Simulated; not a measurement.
# Bands by layer and vacuum level of the (100) face of fcc Cu (5-atom slab), part 2 of 2

How far below the vacuum do the levels of the (100) face of fcc Cu (5-atom slab) lie, and where along the normal do they sit?

From the literature, measured:
- Work function, clean Cu(100) surface: 4.65 eV (UPS (He I) secondary electron cut-off, normal emission; single crystal cleaned by Ar+ bombardment and annealing in UHV). “Self-assembly of the chiral donor-acceptor molecule DCzDCN on Cu(100)”, 2023, arxiv:2310.19534.
- Work function, bare Cu(100) surface: 4.73 eV (clean single crystal surface, literature value; cited literature value, quoted in passing; measurement method and temperature not given). Quoted in “Contrasting Mechanisms for Photodissociation of Methyl Halides Adsorbed on Thin Films of C6H6 and C6F6”, 2021, arxiv:2101.10381.

DFT, PBEsol, plane-wave PAW, scalar-relativistic; PAW set soft_1.

So far, work function, upper face (eV): step 2 (relaxation) 4.61.

### 3. Bands by layer (continued)

A(k,E), top over k along the path and E. Zero: Fermi level.

Ten even steps from '_' (0.03 eV⁻¹) to '@' (4.93 eV⁻¹), each cell a mean:
```
________________________..______________________....__....__
______________________________..______..________::......____
____________________..______..______....______::......______
______________________......____________....--::::__________
________________________________________..==--..____________
______..____..____..__________..______..::::..______________
==--::::............::::::::::::......--::............::--==
@@@@%%**++======++**##%%%%%%##******####**++++==++++**%%@@@@
++**##@@@@%%################%%##****++======++****##%%##**++
--------==##%%%%##************####****========++****==------
....::--::::--++######**++****##%%%%%%@@@@@@##++==--::::....
::::::--==++==--------------------==++++******++++--::::::::
::::----==++**++--::..........::::::::::....::--======--::::
++++++++++==------::::::::::::::::::::........::::==++++++++
====----::......::--::......::::::::..::::::::----------====
::::........__..____..::::::::..____......::::::........::::
________________________________..____........______________
____________________________________..______________________
____________________________________________________________
____________________________________________________________
____________________________________________________________
______________________________..____________________________
```
Columns: k along the path (Å⁻¹) from 0 to 4.20; rows upwards: E (eV) from -7.7 to 1.61.

A(k,E), middle over k along the path and E. Zero: Fermi level.

Ten even steps from '0' (0.02 eV⁻¹) to '9' (3.40 eV⁻¹), each cell a mean:
```
000000000000100000000000000210
000000000000000000010000102100
000000000000000000000001121000
000000000000000000001012210000
000000001000000000001342000000
000100000100000100002210000000
111111111111111100121100111111
876432222334443233433334445578
556775444566766665454443334655
223346777667776543443333344322
111222245665556788765565443111
332344345444444467789987753233
222335764322222222332234432222
333566443211111123211011234333
555532212222222221111112566555
443211010012221001112345322344
000110001000000011013321000000
000001000110001100011000000000
000001000001111000010000000000
000000100000000000100000000000
000000010000000000000000000000
000000010000000001000000000000
```
Columns: k along the path (Å⁻¹) from 0 to 4.20; rows upwards: E (eV) from -7.7 to 1.61.

Peaks of A(k,E) at the labelled points: for each region the eleven nearest the zero at most, each over 6 % of that point's highest, and the highest may be left out; weight and spread sum the levels within three half widths or 0.3 eV, so near peaks share levels. Peaks of the spectral function, the first 40 of 75 rows:

```csv
point,weight on,E (eV),A (1/eV),weight near the peak,rms spread of levels (eV)
M,total,-4.88,4.817,5,0.209
M,total,-4.5,7.314,7,0.279
M,total,-4.1,8.193,6,0.221
M,total,-3.36,5.098,2,0
M,total,-2.4,5.755,4,0.191
M,total,-1.62,15.9,9,0.13
M,total,-1.18,6.215,6,0.196
M,top,-4.96,1.385,0.996,0.19
M,top,-4.52,2.431,2.511,0.25
M,top,-4.1,3.567,2.312,0.198
M,top,-3.36,1.713,0.645,0
M,top,-2.4,2.392,1.494,0.196
M,top,-1.64,6.177,3.634,0.152
M,top,-1.16,2.814,2.382,0.21
M,middle,-4.86,2.169,1.951,0.205
M,middle,-4.5,2.475,1.975,0.25
M,middle,-4.1,1.056,1.373,0.234
M,middle,-3.36,1.673,0.709,0
M,middle,-2.06,2.112,1.724,0.259
M,middle,-1.58,3.681,2.074,0.118
Γ,total,-6.3,2.275,1,0
Γ,total,-5,4.542,2,0.03
Γ,total,-4.52,3.157,3,0.323
Γ,total,-4.18,3.107,2,0.171
Γ,total,-3.6,3.385,1,0
Γ,total,-3.06,9.261,6,0.161
Γ,total,-2.74,7.708,7,0.222
Γ,total,-2.18,13.36,9,0.195
Γ,total,-1.52,11.76,8,0.148
Γ,total,0.08,2.38,1,0
Γ,total,1.5,2.231,1,0
Γ,top,-6.3,0.726,0.315,0
Γ,top,-5,1.789,0.796,0.03
Γ,top,-4.52,1.079,1.135,0.332
Γ,top,-4.18,1.363,0.792,0.166
Γ,top,-3.6,1.06,0.268,0
Γ,top,-3.06,3.334,2.37,0.169
Γ,top,-2.74,3.135,2.583,0.204
Γ,top,-2.16,4.883,3.033,0.175
Γ,top,-1.52,5.12,3.315,0.137
```

The DOS has structure finer than the step of the table below, so its rows give means over 1 eV, whole bins alone (the curve runs from -11.1 to 7.28 eV). Peaks (eV: height): total -1.7: 23.1; Cu 3d -1.7: 22.6; Cu 4s -5.5: 1.03, -5.1: 1.17, -0.4: 0.937, 0.2: 0.997; Cu 4p* 4.1: 1.31, 5.4: 2.56, 6.4: 2.68, 6.9: 1.94.

* holds the states left over by the projection beside any projected weight of its own. Table of DOS by E, zero at the Fermi level; means over each step; values in states/eV/cell:

```csv
E (eV),total,Cu 3d,Cu 4s,Cu 4p*
-10,9.4e-4,0,9.4e-4,4.4e-6
-9,0.215,0.00110,0.213,0.00162
-8,0.453,0.0134,0.432,0.00710
-7,0.646,0.0607,0.572,0.0136
-6,1.19,0.322,0.837,0.0315
-5,3.92,2.91,0.948,0.0655
-4,9.73,9.16,0.408,0.155
-3,14.7,14.1,0.332,0.207
-2,19.4,18.9,0.392,0.101
-1,3.95,3.18,0.647,0.128
0,1.59,0.501,0.779,0.305
1,1.56,0.257,0.717,0.582
2,1.37,0.122,0.466,0.778
3,1.32,0.0804,0.442,0.796
4,1.80,0.0794,0.705,1.02
5,1.79,0.0410,0.413,1.34
6,2.30,0.0388,0.285,1.98
```

Sums over each group's atoms; a table of it gives point samples, which can step over narrow peaks. The DOS of the group by E, zero at the Fermi level; 7 of 8 lines; values in states/eV:

```csv
E (eV),other layers: Cu 3d,layer 1: Cu 3d,layer 2: Cu 3d,layer 3: Cu 3d,other layers: Cu 4s,layer 1: Cu 4s,layer 2: Cu 4s
-10,0,0,0,0,0,0,0
-9,4.6e-4,2.6e-4,2.1e-4,9.1e-5,0.0817,0.0151,0.0667
-8,0.00531,0.00197,0.00333,0.00196,0.189,0.0537,0.135
-7,0.0170,0.00712,0.00987,0.0151,0.234,0.0736,0.161
-6,0.0821,0.0329,0.0493,0.0937,0.292,0.140,0.152
-5,1.06,0.236,0.825,0.782,0.412,0.200,0.212
-4,3.62,1.13,2.49,1.53,0.126,0.0879,0.0381
-3,5.46,2.26,3.20,3.60,0.141,0.0821,0.0592
-2,7.92,4.87,3.05,3.38,0.162,0.118,0.0442
-1,0.605,0.335,0.270,0.232,0.315,0.186,0.129
0,0.185,0.0827,0.102,0.101,0.332,0.158,0.174
1,0.121,0.0503,0.0704,0.0623,0.315,0.166,0.148
2,0.0471,0.0195,0.0276,0.0254,0.215,0.119,0.0962
3,0.0288,0.0118,0.0170,0.0160,0.163,0.107,0.0555
4,0.0393,0.0231,0.0162,0.0161,0.355,0.225,0.131
5,0.0122,0.00609,0.00607,0.00693,0.128,0.0599,0.0681
6,0.0120,0.00299,0.00899,0.0131,0.0780,0.0206,0.0574
7,0.00663,0.00269,0.00395,0.00509,0.0514,0.0119,0.0394
```

This run's widths, added to any smearing of the DOS itself: Gaussian 0.2 eV, Lorentzian 0.2 eV plus 0.03 an eV of depth. Intensity against binding energy, zero at the Fermi level; values in % of the maximum within 13 eV:

```csv
binding energy (eV),21.2 eV,100 eV,1486.7 eV,2984.3 eV,5950 eV
-1.0,1.04,1.03,1.07,1.15,1.41
-0.5,1.54,1.52,1.62,1.79,2.38
0.0,3.62,3.53,4.23,5.76,10.8
0.5,7.52,7.35,8.71,11.7,21.4
1.0,17.0,16.9,18.0,20.7,29.4
1.5,75.0,75.0,75.3,76.1,78.6
2.0,96.6,96.5,96.5,96.4,96.0
2.5,83.9,83.7,83.9,83.7,83.3
3.0,74.1,72.7,74.6,74.9,75.7
3.5,58.7,57.4,59.2,59.5,60.4
4.0,46.7,45.5,47.4,48.4,51.2
4.5,35.6,34.4,37.0,39.7,48.4
5.0,17.4,16.8,19.1,22.8,35.0
5.5,7.30,7.01,8.88,12.6,25.0
6.0,3.60,3.45,4.94,8.20,19.0
6.5,2.14,2.05,3.31,6.16,15.6
7.0,1.35,1.29,2.30,4.64,12.4
7.5,0.978,0.930,1.90,4.15,11.6
8.0,0.714,0.677,1.46,3.30,9.39
8.5,0.531,0.506,1.03,2.25,6.30
9.0,0.422,0.403,0.810,1.76,4.93
9.5,0.331,0.320,0.491,0.882,2.18
10.0,0.272,0.266,0.333,0.478,0.959
10.5,0.233,0.228,0.268,0.353,0.634
11.0,0.202,0.198,0.227,0.285,0.480
```

Maxima picked by a test of local sharpness, so broad peaks and shoulders can be missing; peaks within 0.45 eV of a curve's cut are left out. Valence peaks, by row:

```csv
photon energy (eV),binding energy (eV),height (% of the maximum within 13 eV),main shell,its share (%)
21.2,1.8,100,Cu 3d,99.88
100,1.8,100,Cu 3d,99.94
1487,1.8,100,Cu 3d,99.12
2984,4.15,48.74,Cu 3d,93.08
2984,1.8,100,Cu 3d,97.2
5950,4.25,54.08,Cu 3d,76.32
5950,1.8,100,Cu 3d,90.88
5950,0.5,21.55,Cu 4s,67.32
```

From the Fermi level. Table of planar mean, electrostatic potential by z:

```csv
z (Å),"planar mean, electrostatic potential (eV)"
0.0,4.53
0.5,4.53
1.0,4.53
1.5,4.53
2.0,4.53
2.5,4.53
3.0,4.53
3.5,4.53
4.0,4.52
4.5,4.50
5.0,4.41
5.5,4.06
6.0,2.78
6.5,-3.56
7.0,-15.2
7.5,-12.8
8.0,-3.71
8.5,-12.3
9.0,-16.2
9.5,-5.69
10.0,-6.14
10.5,-16.2
11.0,-11.6
11.5,-2.56
12.0,-12.0
12.5,-16.2
13.0,-6.13
13.5,-7.58
14.0,-16.5
14.5,-9.66
15.0,1.18
15.5,3.67
16.0,4.30
16.5,4.47
17.0,4.52
17.5,4.53
18.0,4.53
18.5,4.53
19.0,4.53
19.5,4.53
20.0,4.53
20.5,4.53
21.0,4.53
```

Shapes are the site's partial DOS without matrix elements, which overweights lines from ligand s bands. Intensity, Cu L-alpha against emission energy less the core level's binding energy, zero at the Fermi level; read off at these points:

```csv
emission energy less the core level's binding energy (eV),"intensity, Cu L-alpha (% of the unpolarised maximum)"
-11.0,0.539
-10.5,0.618
-10.0,0.716
-9.5,0.842
-9.0,1.01
-8.5,1.24
-8.0,1.58
-7.5,2.09
-7.0,2.87
-6.5,4.24
-6.0,6.79
-5.5,12.2
-5.0,23.5
-4.5,41.0
-4.0,54.8
-3.5,68.0
-3.0,82.8
-2.5,93.2
-2.0,99.9
-1.5,75.9
-1.0,30.5
-0.5,14.0
0.0,7.64
0.5,4.33
1.0,2.93
```

Sums over each group's atoms; left-over states aren't shared out by site. Site centres, by row:

```csv
group,element,shell,occupied states,centre of occupied part (eV),centre up to the window's top (eV)
layer 1,Cu,4s,1.043,-3.792,-0.9576
layer 1,Cu,3d,9.824,-2.492,-2.425
layer 2,Cu,4s,1.022,-5.035,-1.841
layer 2,Cu,3d,9.787,-3.003,-2.915
layer 3,Cu,4s,1.021,-4.98,-1.667
layer 3,Cu,3d,9.786,-2.952,-2.861
other layers,Cu,4s,2.065,-4.407,-1.384
other layers,Cu,3d,19.61,-2.747,-2.67
```

Window up to 7.3 eV. Shell moments, by row:

```csv
element,shell,occupied states an atom,centre of occupied part (eV),rms width of occupied part (eV),centre up to the window's top (eV),rms width up to the window's top (eV)
Cu,4s,1.03,-4.521,2.54,-1.439,4.366
Cu,4p*,0.1688,-2.698,1.809,3.936,2.894
Cu,3d,9.801,-2.788,1.066,-2.708,1.243
```

Shapes are the site's partial DOS without matrix elements, which overweights lines from ligand s bands. Emission peaks, by row:

```csv
line,energy (eV),height (%)
Cu L-alpha,-2,100
```

The spectra weight each projected shell by its atomic cross section (Dirac–Hartree–Slater) and angular factor, for linear light with the analyser at 54.7° from the polarisation. Broadening, on top of any smearing of the DOS itself: a Gaussian of 0.2 eV and a Lorentzian of 0.2 eV plus 0.03 times the binding energy (full widths), Fermi edge at 77 K. Each atom is damped by exp[−depth/(λ cos θ)], θ = 0° from the normal, λ from the universal curve. Curves are cut 10 eV under the photon energy, above any shell that the free atom's threshold puts out of reach, or at the lower edge of the window: 11.2 eV at 21.2 eV, 11.2 eV at 100 eV, 11.2 eV at 1486.7 eV, 11.2 eV at 2984.3 eV and 11.2 eV at 5950 eV. A star in tables and legends marks shells that hold the states left over by the projection (1.4 % of the filled ones), a stand-in for orbitals that the files don't project on. Dipole terms alone, which is rough above 3 keV; no background, satellites or final-state effects.

Share of each shell in the spectrum's area (%), by photon energy:

```csv
shell,21.2 eV,100 eV,1486.7 eV,2984.3 eV,5950 eV
Cu 4s,0.4,0.3,3.6,10.9,30.1
Cu 3d,99.5,99.7,96.3,88.8,69.5
```

Cross sections used, in Mb an electron:

```csv
shell,21.2 eV,100 eV,1486.7 eV,2984.3 eV,5950 eV
Cu 4s,0.027,0.018,2.8e-4,7.0e-5,1.5e-5
Cu 3d,0.80,0.72,8.0e-4,6.0e-5,3.7e-6
```

Regions along c: top from 11.9 to 18.1 Å, middle from 9.3 to 11.9 Å.

States with weight above 0.08 nearest the zero at M of the zone, within the window kept, -8.0 to 1.6 eV (levels that the program groups as degenerate share a row):

```csv
E (eV),"weight, total","weight, top","weight, middle"
-1.99,1.00,0.44,0.13
-1.72,1.00,0.39,0.22
-1.69,1.00,0.50,0.01
-1.65,2.00,0.76,0.49
-1.58,1.00,0.40,0.20
-1.58,1.00,0.49,0.02
-1.58,1.00,0.49,0.02
-1.53,1.00,0.00,1.00
-1.15,1.00,0.50,0.00
-1.15,1.00,0.50,0.00
```

States with weight above 0.08 nearest the zero at Γ of the zone, within the window kept, -8.0 to 1.6 eV (levels that the program groups as degenerate share a row):

```csv
E (eV),"weight, total","weight, top","weight, middle"
-2.12,1.00,0.42,0.15
-2.11,1.00,0.49,0.02
-1.84,1.00,0.39,0.23
-1.83,1.00,0.20,0.60
-1.66,2.00,0.97,0.06
-1.51,1.00,0.50,0.00
-1.49,1.00,0.48,0.05
-1.46,2.00,0.79,0.43
0.09,1.00,0.45,0.10
1.50,1.00,0.37,0.26
```

States with weight above 0.08 nearest the zero at X of the zone, within the window kept, -8.0 to 1.6 eV (levels that the program groups as degenerate share a row):

```csv
E (eV),"weight, total","weight, top","weight, middle"
-1.77,1.00,0.48,0.04
-1.64,1.00,0.31,0.38
-1.61,1.00,0.50,0.01
-1.59,1.00,0.39,0.21
-1.51,1.00,0.43,0.15
-0.70,1.00,0.28,0.45
-0.46,1.00,0.44,0.12
-0.32,1.00,0.25,0.50
-0.17,1.00,0.49,0.02
-0.15,1.00,0.49,0.02
```

The largest force component on a free atom is 0.027 eV/Å, so the atoms are at rest for these settings too. The work function differs by 0.07 eV from that of the relaxation's coarser mesh, a measure of the mesh error. At the Fermi level the DOS is 1.49 states/eV a cell.

### 4. Outcome

| Quantity | Value |
| --- | --- |
| work function | 4.53 eV |
| states held at the top | -0.15 eV at X (49 % on each face); -0.17 eV at X (49 % on each face); -1.15 eV at M (50 % on each face); -1.15 eV at M (50 % on each face) |
| Cu 3d centre of the filled part above −10 eV, from the plotted curve, layer 1 | -2.49 eV |
| Cu 3d centre of the filled part above −10 eV, from the plotted curve, layer 3 | -2.95 eV |

What this shows: The Fermi level of the (100) face of fcc Cu (5-atom slab) lies 4.53 eV below the vacuum. 15 levels of weight over 0.3 between −3.0 and 1.7 eV at the labelled points keep to the outer layers (over 36 % in the top region, under 6 % in the middle), as surface states do (in so thin a slab a quantum-well level with a node in the middle can look the same); of these the nearest to the zero is at -0.15 eV (X). At 21.2 eV the valence spectrum has its highest listed peak within 10.8 eV at 1.8 eV (Cu 3d). At 1486.7 eV the valence spectrum has its highest listed peak within 10.8 eV at 1.8 eV (Cu 3d). The shell named is the one with most of the intensity, cross sections included, not always the one with most states there. In the main run, from 1486.7 eV towards hard X-rays the Cu 4s share grows by 26 points, as its cross section falls more slowly with photon energy than those of the shells it gains on. Against experiment, the work function is 4.53 eV here and 4.65 eV measured (“Self-assembly of the chiral donor-acceptor molecule DCzDCN on Cu(100)”, 2023, arxiv:2310.19534), 0.12 eV lower in the calculation. Papers on this face give 4.65 to 4.73 eV, so a single measurement carries that much doubt. Small or evenly spaced maxima in the DOS and spectra can be ripples of the k-mesh or the slab's few quantum-well levels. The slab's own atoms span 6.9 Å, so bulk bands appear as a few quantum-well levels, and states of the two faces can mix.

What the underlying runs cost (PBEsol, Cu, 5 atoms, cutoff 420 eV), all on 4 threads of Arm Neoverse V2, shared host:

| run | k-mesh | wall time |
| --- | --- | --- |
| relaxation of atoms | 12×12×1 | 13 s |
| SCF, states at listed k-points and DOS | 14×14×1 | 11 s |

[Logs are printed without paths, hosts, clocks, repeated set-up lines and the standing remarks that a program may print on its own settings, such as how far it seeks lower states.]

[Hosts, paths, dates, database ids (printed as entryN), source tags and the programs' standing remarks are cut or masked in the printed files.]

[Maps of the electrostatic potential energy from the program leave out the sawtooth potential of an applied field or a dipole correction, so their vacuum need not be flat; work functions include it.]
